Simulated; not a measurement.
# How many bands does the GW gap of MoSe2 (P6_3/mmc) need?, part 2 of 2

How do accuracy and time trade against each other in G0W0 on MoSe2 (P6_3/mmc)?

G0W0 on LDA, plane waves, PAW. Known limits of the many-body steps: not at the basis limit; no spin-orbit coupling; coarse k mesh.

So far. Step 4 (956 empty bands, screening to 230 eV): Against the run with 6×6×2 mesh, 444 empty bands, screening to 138 eV, the gap moves by +0.03 eV.

The database entry behind the starting cell has ideal inner coordinates that were not refined, so it need not match the best structure at ambient conditions.

## Step 5: Changing the frequency model: 6×6×2 mesh, 956 empty bands, screening to 230 eV, plasmon pole

A plasmon pole stands in for the full frequency dependence of the screening; this run shows what that costs in accuracy.

Contents of input.yaml:

```yaml
crystal:
  lattice:
    - [3.288, 0.0, 0.0]
    - [-1.644, 2.8474915276, 0.0]
    - [0.0, 0.0, 12.9]
  atoms:
    - { symbol: Mo, position: [0.3333333333, 0.6666666667, 0.25] }
    - { symbol: Mo, position: [0.6666666667, 0.3333333333, 0.75] }
    - { symbol: Se, position: [0.3333333333, 0.6666666667, 0.6224950393] }
    - { symbol: Se, position: [0.6666666667, 0.3333333333, 0.1224950393] }
    - { symbol: Se, position: [0.3333333333, 0.6666666667, 0.8775049607] }
    - { symbol: Se, position: [0.6666666667, 0.3333333333, 0.3775049607] }
kpoints:
  mp_grid: { grid: [6, 6, 2] }
hamiltonian:
  xc: lda
scf:
  occupations: { method: fixed }
gw:
  n_empty_bands: 956
  ecut_chi: 230.0
  qp_bands: [v2, c2]
  qp_kpoints: band_edges
  screening: { model: godby_needs }
```

Launch:

```
> dft run input.yaml --threads 3 --pin off --max-ram 92160MiB --backend cuda --events-out ev --progress --plain --runs-dir out --devices 1 --max-vram 13GiB  # rebuilt from the run's record
```

Numbers of over 12 decimals in the logs are rounded to 6 here.

Log:

```text
GPUs: using 1 of 1 available (devices: 1).
[...]
GPU FFT provider: cuFFT
GPU libraries: cuBLAS 13.8.2, cuFFT 12.4.0, cuSOLVER 12.3.4
Crystal: 6 atoms, lattice volume = 120.777 Å³
Basis set: ecut = 420 eV, 2395 PW (Γ)
Bands: 56, of which v1, the nominal top of the filled ones, is band 46 counted from 1 (45 counted from 0)
Symmetry: 24 space group operations
[...]
k-points: 14 of 72
[...]
1    48     14.6731   -13.8062    -4.3241   -18.5033  0.7905    15.0469    15.0461  root
[...]
13    45     11.7220   -18.8991     0.1541   -18.7859  0.7808    11.7628    11.7628  root
    13    46     11.7220   -18.8991     0.1541   -18.7859  0.7808    11.7628    11.7628  root
    13    47     13.2483   -15.9087    -4.1223   -20.5397  0.7775    13.7580    13.7570  root
    13    48     13.2483   -15.9087    -4.1223   -20.5397  0.7775    13.7580    13.7570  root
[key lines of the parts left out:]
SCF converged after 7 iterations
Free energy (F): -31223.094368 eV
Fermi energy:    12.216541 eV
```

Elapsed: 2.2 min, on 1 × NVIDIA H100 80GB HBM3 (shared by 6 runs) with 3 threads of AMD EPYC 7R13 (Zen 3), shared host; peak memory 8 GiB; 4.1 min of CPU time.

Numbers from this step:

| Item | Value |
| --- | --- |
| bands summed | 1002 |
| plasmon-pole fit frequency | 32.41 eV |
| RPA ε∞ on this mesh (eigenvalues) | 7.822, 16.44, 16.44 |
| plane waves in the screening matrix | 925 |
| G0W0 gap on the mesh | 1.164 eV |
| k of the valence top | 0, 0, 0 |
| k of the conduction bottom | 0.1667, 0.1667, 0 |
| starting gap on the mesh | 0.8105 eV |
| least direct G0W0 gap on the computed points | 1.863 eV |

Against the run with 6×6×2 mesh, 956 empty bands, screening to 230 eV, the gap moves by +0.016 eV.

## Step 6: Changing the files and raising the bands: 6×6×2 mesh, 1417 empty bands, screening to 299 eV, hard PAW files

Other atomic data (hard PAW) test the pseudisation: the cutoff goes from 420 to 580 eV, with the same valence electrons. Bands and screening cutoff change too, so the step is no clean test of the files.

Changes to input.yaml since step 5:

```diff
@@ -16,2 +16,3 @@
   xc: lda
+  pseudopotentials: { kind: paw, source: dft }
 scf:
@@ -19,6 +20,6 @@
 gw:
-  n_empty_bands: 956
-  ecut_chi: 230.0
+  n_empty_bands: 1417
+  ecut_chi: 299.0
   qp_bands: [v2, c2]
   qp_kpoints: band_edges
-  screening: { model: godby_needs }
+  screening: { model: contour_deformation }
```

Log:

```text
GPUs: using 1 of 1 available (devices: 1).
[...]
GPU FFT provider: cuFFT
GPU libraries: cuBLAS 13.8.2, cuFFT 12.4.0, cuSOLVER 12.3.4
Crystal: 6 atoms, lattice volume = 120.777 Å³
Basis set: ecut = 580 eV, 3867 PW (Γ)
Bands: 56, of which v1, the nominal top of the filled ones, is band 46 counted from 1 (45 counted from 0)
Symmetry: 24 space group operations
[...]
k-points: 14 of 72
[...]
1    48     15.3170   -13.8231    -4.5314   -18.5181  0.7395    15.4812    15.4806  root
[...]
13    45     12.3667   -18.9023     0.0343   -18.7921  0.7299    12.2907    12.2908  root
    13    46     12.3667   -18.9023     0.0343   -18.7921  0.7299    12.2907    12.2908  root
    13    47     13.8943   -15.9142    -4.3644   -20.5491  0.7200    14.1662    14.1648  root
    13    48     13.8943   -15.9142    -4.3644   -20.5491  0.7200    14.1662    14.1648  root
[key lines of the parts left out:]
SCF converged after 9 iterations
Free energy (F): -31224.850698 eV
Fermi energy:    12.860354 eV
```

Elapsed: 4.6 min, on 1 × NVIDIA H100 80GB HBM3 (shared by 6 runs) with 3 threads; peak memory 7.2 GiB; 8 min of CPU time.

Numbers from this step:

| Item | Value |
| --- | --- |
| bands summed | 1463 |
| RPA ε∞ on this mesh (eigenvalues) | 7.817, 16.40, 16.40 |
| plane waves in the screening matrix | 1417 |
| G0W0 gap on the mesh | 1.164 eV |
| k of the valence top | 0, 0, 0 |
| k of the conduction bottom | 0.1667, 0.1667, 0 |
| starting gap on the mesh | 0.8112 eV |
| least direct G0W0 gap on the computed points | 1.758 eV |

Against the run with 6×6×2 mesh, 956 empty bands, screening to 230 eV, the gap moves by +0.016 eV.

## Step 7: Convergence and cost

Times are wall times on 1 × NVIDIA H100 80GB HBM3 (shared by 6 runs) with 3 threads of AMD EPYC 7R13 (Zen 3), shared host, good to a factor of about two.

| mesh | files | frequency | bands summed | cutoff (eV) | start (eV) | G0W0 (eV) | time | host memory (GiB) |
| --- | --- | --- | --- | --- | --- | --- | --- | --- |
| 6×6×2 | default PAW | contour deformation | 203 | 69 | 0.811 | 1.044 | 14 s | 1.3 |
| 6×6×2 | default PAW | contour deformation | 490 | 138 | 0.811 | 1.118 | 35 s | 1.8 |
| 6×6×2 | default PAW | contour deformation | 1002 | 230 | 0.811 | 1.149 | 97 s | 3.9 |
| 6×6×2 | default PAW | plasmon pole | 1002 | 230 | 0.811 | 1.164 | 2.2 min | 8.0 |
| 6×6×2 | hard PAW | contour deformation | 1463 | 299 | 0.811 | 1.164 | 4.6 min | 7.2 |

How the two edges are built up, in eV (the quasiparticle level is the starting level plus Σx plus Σc less Vxc):

| run | edge | start | Σx | Σc | Vxc | Z | QP |
| --- | --- | --- | --- | --- | --- | --- | --- |
| 203 bands | valence top | 12.22 | -19.61 | 0.72 | -19.40 | 0.74 | 12.73 |
| 203 bands | conduction bottom | 13.03 | -13.35 | -3.52 | -17.62 | 0.75 | 13.78 |
| 490 bands | valence top | 12.22 | -19.61 | 0.34 | -19.40 | 0.74 | 12.36 |
| 490 bands | conduction bottom | 13.03 | -13.35 | -3.82 | -17.62 | 0.75 | 13.47 |
| 1002 bands | valence top | 12.22 | -19.61 | 0.17 | -19.40 | 0.73 | 12.19 |
| 1002 bands | conduction bottom | 13.03 | -13.35 | -3.96 | -17.62 | 0.75 | 13.33 |

## Step 8: Outcome

```
203 bands, 69 eV                    : 1.044 eV
490 bands, 138 eV                   : 1.118 eV
1002 bands, 230 eV                  : 1.149 eV
estimated limit in bands and cutoff : 1.18 eV
mesh and start                      : 6×6×2, LDA
```

In words: A line in one over the bands through the two highest rungs gives 1.18 eV, +0.03 eV from the top rung; the pair below gives 1.17 eV, in fair agreement. The rungs stand 0.13 eV (203 bands), 0.06 eV (490 bands) and 0.03 eV (1002 bands) from it. From 203 to 1002 bands the gap moves by +0.10 eV while the time grows 6.8-fold. Σc changes by −0.55 eV at the valence top and −0.44 eV at the conduction bottom, so the levels themselves move more than the gap between them. The plasmon-pole model gives +0.02 eV against contour deformation, 5 % of the correction (the least direct gap moves by +0.09 eV), and saved no time in this program. With hard PAW files and 1463 bands the gap is 1.16 eV; the line for the default PAW files gives 1.16 eV at that count, a difference of +0.01 eV that holds the line's own error too. The cheapest rung within 0.1 eV of this estimate is that with 490 bands (35 s). The 6×6×2 mesh is coarse for this cell (its supercell is 20 Å along the shortest edge). The RPA ε∞ on it, from the LDA start, is 7.82 and 16.44; such meshes misread the long-range screening, most where the gap is narrow. The many-body steps are scalar-relativistic: spin-orbit coupling is not in them.

[Paths, hosts, dates, memory and timing lines, banners, echoed tables and standing remarks are left out of the program output.]

[Logs are printed without paths, hosts, clocks, repeated set-up lines and the standing remarks that a program may print on its own settings, such as how far it seeks lower states.]

[Runs of the session that timed out or met a known fault of the program may be left out.]

[Cells called generated may have been cut or substituted from an entry of the Crystallography Open Database or the Materials Project.]

[Hosts, paths, dates, database ids (printed as entryN), source tags and the programs' standing remarks are cut or masked in the printed files.]
